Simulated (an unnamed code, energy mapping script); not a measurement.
# CrI2 monolayer: energy mapping under r²SCAN+U (2.27 eV)

Aim: the exchange couplings of CrI2 monolayer from the energies of a few collinear orders, and the ordering temperature that they give.

Main program and level: unnamed code; r²SCAN with U = 2.27 eV on Cr d, ortho-atomic projectors; plane waves, U on orthogonalised atomic orbitals unless named otherwise, collinear spin, no spin–orbit coupling.

## 1. The structure

The cell holds 3 atoms: 1 Cr and 2 I. Its edges and angles: a = 4.101 Å, b = 4.101 Å, c = 18.259 Å, α = 90.0°, β = 90.0°, γ = 120.0°. It derives from CrI2. one layer cut from the bulk crystal, unrelaxed, 15 A of vacuum. Vacuum lies along c.

The cell comes from a database of computed structures, and need not be the one that the compound takes in experiment.

The U corrects the self-interaction that lets semilocal functionals spread d and f electrons too far. Its value here is typed, not computed.

## 2. A first run with parallel moments

One run in the crystal's own cell, under PBEsol with U = 3.85 eV on Cr d, ortho-atomic projectors, shows which elements keep a moment. Transition or f elements with 0.3 μB or more enter the spin model; moments induced on other atoms do not.

input.yaml

```yaml
crystal:
  lattice:
    - [4.101191736, 0.0, 0.0]
    - [-2.050595868, 3.551736229, 0.0]
    - [0.0, 0.0, 18.25888]
  atoms:
    - { symbol: Cr, position: [0.666667, 0.333333, 0.500291], spin: 3.0 }
    - { symbol: I, position: [3.33e-07, 0.999999667, 0.410759] }
    - { symbol: I, position: [0.333333667, 0.666666333, 0.589241] }
magnetization:
  spin_polarized: true
kpoints:
  mp_grid: { grid: [7, 7, 1] }
hamiltonian:
  xc: pbesol
  hubbard:
    sites: [{ species: Cr, l: d, u_eff: 3.85 }]
    projectors: ortho-atomic
scf:
  occupations: { method: fermi_dirac, width: 0.05 }
output:
  eigenvalues: true
```

On the command line:

```console
$ dft run input.yaml --threads 4 --pin off --max-ram 8192MiB --backend cpu --events-out ev --progress --plain --runs-dir out
```

Numbers of over 12 decimals in the logs are rounded to 6 here.

What it wrote:

```text
Engine: dft, aarch64-unknown-linux-gnu
Pseudopotentials: kind: paw
Pseudopotential: Cr, paw, valence charge 14, recommended cutoff 420 eV (normal), Cr.paw
Pseudopotential: I, paw, valence charge 17, recommended cutoff 420 eV (normal), I.paw
Functional definition: PBEsol
  exchange = pbesol_x
  correlation = pbesol_c
Crystal: 3 atoms, lattice volume = 265.965 Å³
Basis set: ecut = 420 eV, 5161 PW (Γ)
Bands: 31, of which v1, the nominal top of the filled ones, is band 24 counted from 1 (23 counted from 0)
Symmetry: 6 space group operations
Space group: P3m1 (ITA 156), of the structure as read, at distance tolerance 6.4e-5 Å
Magnetic group: BNS 156.49 (UNI 1279), of the structure as read, at distance tolerance 6.4e-5 Å
k-points: 8 of 49 (time reversal used)
Non-local potential: Cr, projectors of the file, l = 0: 3, l = 1: 2, l = 2: 3, l = 3: 1
Non-local potential: I, projectors of the file, l = 0: 2, l = 1: 2, l = 2: 2, l = 3: 2
PAW form: soft (Blöchl's): semilocal exchange-correlation on the pseudo side does not see the compensation charge
PAW frozen core: Cr, regenerated for the run's functional, and the local potential with it (the file was generated under x = pbe(κ = 0.804, μ = 0.219515), c = pbe(β = 0.066725))
PAW frozen core: I, regenerated for the run's functional, and the local potential with it (the file was generated under x = pbe(κ = 0.804, μ = 0.219515), c = pbe(β = 0.066725))
PAW one-centre angular grid: Cr, 590 points (default); XC on 64 Gauss nodes
PAW one-centre angular grid: I, 590 points (default); XC on 64 Gauss nodes
Initial density: superposition of atomic densities (neutral atoms: chi_scale 0, normalization atom)
Starting moments: Σ|m| = 3 μB on 1 of 3 sites
Initial wavefunctions: pseudopotential atomic-orbital guess
Functional: x = pbesol(κ = 0.804, μ = 0.123457), c = pbesol(β = 0.046)
SCF iter   1: F=—  HF=-18212.381152 eV  |F-HF|=—  |Δ(HF+E_count)|=         —  Δρ=2.14e-2 (↑1.14e-2 ↓2.14e-2)  dr2=2.50e0  dr2_m=2.88e-1  M=4.000 μB ∫|m|=4.134 μB  β_m=1.00  ethr=3.10e-3  ⟨swp⟩=12.0  Hψ=2837  notcnv=0
preconditioner: auto → Resta (q_TF=auto, 2.051 Å⁻¹)  ε∞=2.3  [insulator: Δε(μ)=0.124 eV  Ē_g=9.097 eV  σ=0.050 eV  W_gap=0.55  n_scr=52 (ndim 8)  ℏωp=10.2 eV  f_vac=0.625  D(μ)=2.48/eV (n_scr^D=6)  ε∞_Penn≈2.3  vacuum switching on, ρ_ref=6.0e-3 e/Å³]
spin=Collinear: Resta preconditioning applied to the charge; magnetization (m = ρ↑ − ρ↓) channel mixes plain (no charge-response kernel on spin).
SCF iter   2: F=—  HF=-18212.514199 eV  |F-HF|=—  |Δ(HF+E_count)|=   1.33e-1  Δρ=9.28e-3 (↑9.28e-3 ↓7.60e-3)  dr2=1.65e-1  dr2_m=1.40e-1  M=4.000 μB ∫|m|=4.589 μB  β_m=1.00  ethr=3.10e-3  ⟨swp⟩=3.4  Hψ=1055  notcnv=0  defer=19
[...]
Symmetry: 2 space group operations
k-points: 16 of 49 (time reversal used)
[...]
Starting moments: Σ|m| = 3 μB on 1 of 3 sites; this step starts from the density that it was given
[...]
spin=Collinear: Resta preconditioning applied to the charge; magnetization (m = ρ↑ − ρ↓) channel mixes plain (no charge-response kernel on spin).
[...]
SCF 2 converged in 7 iterations: F = -18212.957577 eV  dr2 = 3.51e-9
[...]
spin=Collinear: Resta preconditioning applied to the charge; magnetization (m = ρ↑ − ρ↓) channel mixes plain (no charge-response kernel on spin).
[...]
SCF 3 converged in 2 iterations: F = -18212.957577 eV  dr2 = 4.39e-10
Symmetry: 1 space group operations
k-points: 25 of 49 (time reversal used)
[...]
spin=Collinear: Resta preconditioning applied to the charge; magnetization (m = ρ↑ − ρ↓) channel mixes plain (no charge-response kernel on spin).
[...]
an SCF along what the orbitals of the run's state read of its open shells (or to have them read: on a GPU, or by another smearing), with 5 of the crystal's symmetry operations given up (25 k-points in place of 8), reached no lower state that the run goes on to. This is no proof of a minimum
SCF converged after 2 iterations
Magnetization: 4.0000 μB (26.0000 up, 22.0000 down)
Absolute magnetization: 4.5256 μB (∫|ρ↑−ρ↓|, with the PAW one-centre terms)
Spin contamination: 0.1557 ħ² per cell (⟨S²⟩ above its minimum at these occupations)
Per-site moments (μB) at R_I (Å): [(3.865555, 1.184412), (-0.097234, 1.186897), (-0.095998, 1.184412)]
Free energy (F): -18212.957577 eV
Harris-Foulkes:  -18212.957577 eV  (|F-HF|=3.57e-10)
Internal energy: -18212.953540 eV  (E = F + TS)
E sigma→0 (E₀):  -18212.955558 eV
Entropy (-TS):   -0.004038 eV (-1.346 meV/atom)
Fermi energy:    -0.445917 eV
--- Per-component energies (eV) ---
  E_band       = -1415.273517
  E_kinetic    = 718.755800
  E_local      = -28283.006563  (includes V_loc(G=0)·N_el)
  E_nonlocal   = -89.704669
  E_hartree    = 13877.929577
  E_xc         = -389.317128
  E_vxc        = -429.531896  (∫ρ·V_xc dr)
  E_hubbard    = 1.061940  (on-site DFT+U / exact-exchange correction)
  E_vhub       = -6.964224  (the Hubbard potential's part of the band-sum identity)
  E_paw        = -10646.062070  (= ΣΔE_a)
  E_vpaw       = -1080.681487  (= ΣTr[D̂ρ^β])
  E_aug_tail   = 0.000411  (compensation charges beyond the density's cutoff)
  E_ewald      = 6596.404877
  E_core_change = 0.984284  (= ΣΔE_core)
  E_smearing   = -0.004038  (= −TS)
  E_closure    = -0.000000  (closes the sum)
  Σ components = -18212.957577   (vs F -18212.957577, Δ=0.00e0)
--- Band table (eV; the first three rows and the last of 32) ---
  k-point 0 ↑: bands = [... 20 lower, -3.0944, -3.0539, -2.4686, -1.7725, -1.7346, -0.4215, 0.1467, 2.6674, ... 3 higher]
  k-point 1 ↑: bands = [... 20 lower, -3.4216, -3.2026, -2.3172, -2.1050, -1.8800, -1.0663, 0.0727, 3.3111, ... 3 higher]
  k-point 2 ↑: bands = [... 20 lower, -3.7052, -3.4441, -2.8085, -2.4684, -2.2579, -1.2070, 0.0146, 3.0919, ... 3 higher]
  k-point 15 ↓: bands = [... 20 lower, -2.7296, -2.5329, 2.9602, 3.1867, 3.4381, 3.6029, 3.7756, 4.2338, ... 3 higher]
Occupation matrices written to <dir>
```

The job ended after 64 s (4 threads of Arm Neoverse V1, shared host; peak memory 1.2 GiB; 4.2 min of CPU time).

Reading the cycles: dr2 is the Hartree energy of the density residual (eV), the measure of convergence; HF is the Harris–Foulkes estimate of the energy, which meets the free energy F at convergence.

Spin moment in the sphere by atom:

```csv
atom,spin moment in the sphere (μB)
Cr1,3.87
I2,-0.10
I3,-0.10
```

The run ends ferromagnetic; Cr carries the moments.

## 3. Run 1 (parallel; cell A, 6 atoms)

The parallel order is the zero of energy for this cell and mesh.

input.yaml

```yaml
crystal:
  lattice:
    - [4.101191736, 0.0, 0.0]
    - [-4.101191736, 7.103472458, 0.0]
    - [0.0, 0.0, 18.25888]
  atoms:
    - { symbol: Cr, position: [0.666667, 0.1666665, 0.500291], spin: 3.0 }
    - { symbol: Cr, position: [0.666667, 0.6666665, 0.500291], spin: 3.0 }
    - { symbol: I, position: [3.33e-07, 0.499999834, 0.410759] }
    - { symbol: I, position: [3.33e-07, 0.999999834, 0.410759] }
    - { symbol: I, position: [0.333333667, 0.333333166, 0.589241] }
    - { symbol: I, position: [0.333333667, 0.833333166, 0.589241] }
magnetization:
  spin_polarized: true
kpoints:
  mp_grid: { grid: [8, 4, 1] }
hamiltonian:
  xc: r2scan
  hubbard:
    sites:
      - { species: Cr, l: d, u_eff: 2.27 }
      - { site: 0, l: d, u_eff: 2.27, starting_ns: [{ spin: up, occupation_matrix: cr1_major }, { spin: down, occupation_matrix: cr1_minor }] }
      - { site: 1, l: d, u_eff: 2.27, starting_ns: [{ spin: up, occupation_matrix: cr1_major }, { spin: down, occupation_matrix: cr1_minor }] }
    projectors: ortho-atomic
    occupation_matrices:
      cr1_major:
        matrix:
          - [0.993, 0.0, 0.0, 0.0, 0.0]
          - [0.0, 0.99, 0.0, 0.0, 0.003]
          - [0.0, 0.0, 0.56, 0.293, 0.0]
          - [0.0, 0.0, 0.293, 0.795, 0.0]
          - [0.0, 0.003, 0.0, 0.0, 0.992]
      cr1_minor:
        matrix:
          - [0.027, 0.0, 0.0, 0.0, 0.0]
          - [0.0, 0.079, 0.0, 0.0, -0.037]
          - [0.0, 0.0, 0.099, -0.051, 0.0]
          - [0.0, 0.0, -0.051, 0.064, 0.0]
          - [0.0, -0.037, 0.0, 0.0, 0.056]
scf:
  occupations: { method: fermi_dirac, width: 0.03 }
output:
  eigenvalues: true
  write_density: true
  write_potential: true
  elf: true
  volumetric_format: npy
```

What it wrote:

```text
[...]
Crystal: 6 atoms, lattice volume = 531.931 Å³
Basis set: ecut = 500 eV, 13501 PW (Γ), exchange–correlation on 120×240×540 points (64 copies of the dense FFT grid, shifted against one another)
Bands: 62, of which v1, the nominal top of the filled ones, is band 48 counted from 1 (47 counted from 0)
Symmetry: 4 space group operations
[...]
k-points: 13 of 32 (time reversal used)
[...]
Starting moments: Σ|m| = 6 μB on 2 of 6 sites
[...]
SCF iter   1: F=—  HF=-36878.521965 eV  |F-HF|=—  |Δ(HF+E_count)|=         —  Δρ=2.21e-2 (↑1.82e-2 ↓2.21e-2)  dr2=6.26e0  dr2_τ=7.80e-2  dr2_m=8.46e-1  M=8.000 μB ∫|m|=8.089 μB  β_m=1.00  ethr=3.10e-3  ⟨swp⟩=12.5  Hψ=8236  notcnv=0  defer=2
[...]
SCF iter  13: F=-36879.424691 eV  HF=-36879.424690 eV  |F-HF|=1.39e-7  |Δ(HF+E_count)|=   4.13e-7  Δρ=1.50e-6 (↑1.50e-6 ↓1.41e-6)  dr2=2.30e-8  dr2_τ=7.54e-10  dr2_m=5.22e-10  M=8.000 μB ∫|m|=8.636 μB  ethr=1.04e-10  ⟨swp⟩=16.8  Hψ=6851  notcnv=0
SCF 1 converged in 13 iterations: F = -36879.424691 eV  dr2 = 2.30e-8
[...]
WARN: The output density's exchange-correlation potential varies sharply where the density is thin. Do not read a vacuum level from v_tot or v_xc, or from such a field of the output density. On a cell that repeats whose density bears no net charge and no dipole along the vacuum's axis use v_es (v_loc + v_h of the components); under efield.dipole_correction with no amplitude use v_es + v_field, which holds any externa [...]
this state was not tested for a lower state beside it, because the mixer in use, unlike msr1, does not test its closes by its own steps (another_mixer; see scf.mixing.algorithm and scf.lower_state_search)
SCF converged after 13 iterations
Magnetization: 8.0000 μB (52.0000 up, 44.0000 down)
Absolute magnetization: 8.6418 μB (∫|ρ↑−ρ↓|, with the PAW one-centre terms)
[...]
Per-site moments (μB) at R_I (Å): [(3.818671, 1.184412), (3.818671, 1.184412), (-0.055730, 1.186897), (-0.055730, 1.186897), (-0.055016, 1.184412), (-0.055016, 1.184412)]
Free energy (F): -36879.424691 eV
[...]
Internal energy: -36879.424644 eV  (E = F + TS)
E sigma→0 (E₀):  -36879.424667 eV
Entropy (-TS):   -0.000046 eV (-0.008 meV/atom)
Fermi energy:    -0.354111 eV
[...]
--- Specified on-site occupations, and those of the state reported ---
  electrons in the specified blocks: 9.3100 specified, 9.3118 found
  site 1 (l=d) ↑: largest change of an orbital's occupation 0.0009; electrons 4.3300 specified, 4.3313 found; spectral distance 0.0010
[...]
site 1 (l=d) ↓: largest change of an orbital's occupation 0.0007; electrons 0.3250 specified, 0.3247 found; spectral distance 0.0007
[...]
--- Band table (eV; the first three rows and the last of 26) ---
  k-point 0 ↑: bands = [... 44 lower, -3.2338, -2.8215, -2.8114, -2.7268, -2.0190, -1.9790, -0.7312, -0.5308, ... 10 higher]
  k-point 1 ↑: bands = [... 44 lower, -2.8821, -2.8819, -2.7855, -2.5675, -2.3740, -2.0741, -0.7310, -0.6106, ... 10 higher]
  k-point 2 ↑: bands = [... 44 lower, -2.7830, -2.7830, -2.6303, -2.6303, -2.4017, -2.4017, -0.7070, -0.7070, ... 10 higher]
  k-point 12 ↓: bands = [... 44 lower, 2.6005, 2.6005, 3.1283, 3.1283, 3.2106, 3.2106, 4.0016, 4.0016, ... 10 higher]
Occupation matrices written to <dir>
```

Elapsed: 80 s, on 4 threads; peak memory 2.9 GiB.

Spin moment in the sphere by atom:

```
atom  spin moment in the sphere (μB)
 Cr1                            3.82
 Cr2                            3.82
  I3                           -0.06
  I4                           -0.06
  I5                           -0.06
  I6                           -0.06
```

The run ends ferromagnetic.

Spin density in the cb plane at fractional x = 0.333, with atoms of I within 0.2 Å of it.

Ten even steps from '0' (-0.018 e/Å³) to '9' (0.079 e/Å³), each cell a mean:
```
11111111111111111112233210011211111111111111
11111111111111111112222100012211111111111111
11111111111111111111211001111111111111111111
11111111111111111111211111011111111111111111
11111111111111111111222111000111111111111111
11111111111111111112244321001111111111111111
11111111111111111112367532111111111111111111
11111111111111111112479742111111111111111111
11111111111111111112478632111111111111111111
11111111111111111112345321111111111111111111
11111111111111111112222200012211111111111111
11111111111111111111221000112211111111111111
11111111111111111111111001111111111111111111
11111111111111111111221111000111111111111111
11111111111111111111233211000111111111111111
11111111111111111112355421111111111111111111
11111111111111111112478642111111111111111111
11111111111111111112479742111111111111111111
11111111111111111112367532111111111111111111
```
Columns run along c (18.3 Å), rows up along b (8.2 Å). Atoms in or near the plane, at fractional coordinates: I at (0.59, 0.33), I at (0.59, 0.83).

ELF in the cb plane at fractional x = 0.333, with atoms of I within 0.2 Å of it. It is the smooth field of the valence electrons, not physical close to the nuclei.

Ten even steps from '0' (0.00) to '9' (0.82), each cell a mean:
```
00000000000000135665212688889852000000000000
00000000000000001111014875579974100000000000
00000000000000000000016763358985200000000000
00000000000000000000016863358985200000000000
00000000000000001121014876679973100000000000
00000000000000135665312588888741000000000000
00000000000001468898521246654200000000000000
00000000000002589999521111100000000000000000
00000000000002579998521124332100000000000000
00000000000001357887411488888631000000000000
00000000000000013343113887789973100000000000
00000000000000000000015864369985200000000000
00000000000000000000016753458985200000000000
00000000000000000000015874469984100000000000
00000000000000013443113787789862000000000000
00000000000001257887411368887420000000000000
00000000000002578998521123321000000000000000
00000000000002589999521111110000000000000000
00000000000001478998521257765310000000000000
```
Columns run along c (18.3 Å), rows up along b (8.2 Å). Atoms in or near the plane, at fractional coordinates: I at (0.59, 0.33), I at (0.59, 0.83).

[end of part 1 of 3]

[Logs and program files are shortened in this print: banners, set-up blocks, solver, clock and traceback lines can be left out without a mark of their own.]

[Logs are printed without paths, hosts, clocks, repeated set-up lines and the standing remarks that a program may print on its own settings, such as how far it seeks lower states.]

[Hosts, paths, dates, database ids (printed as entryN), source tags and the programs' standing remarks are cut or masked in the printed files.]

[Where a cell is said to come from a database of computed structures, the database is the Materials Project.]
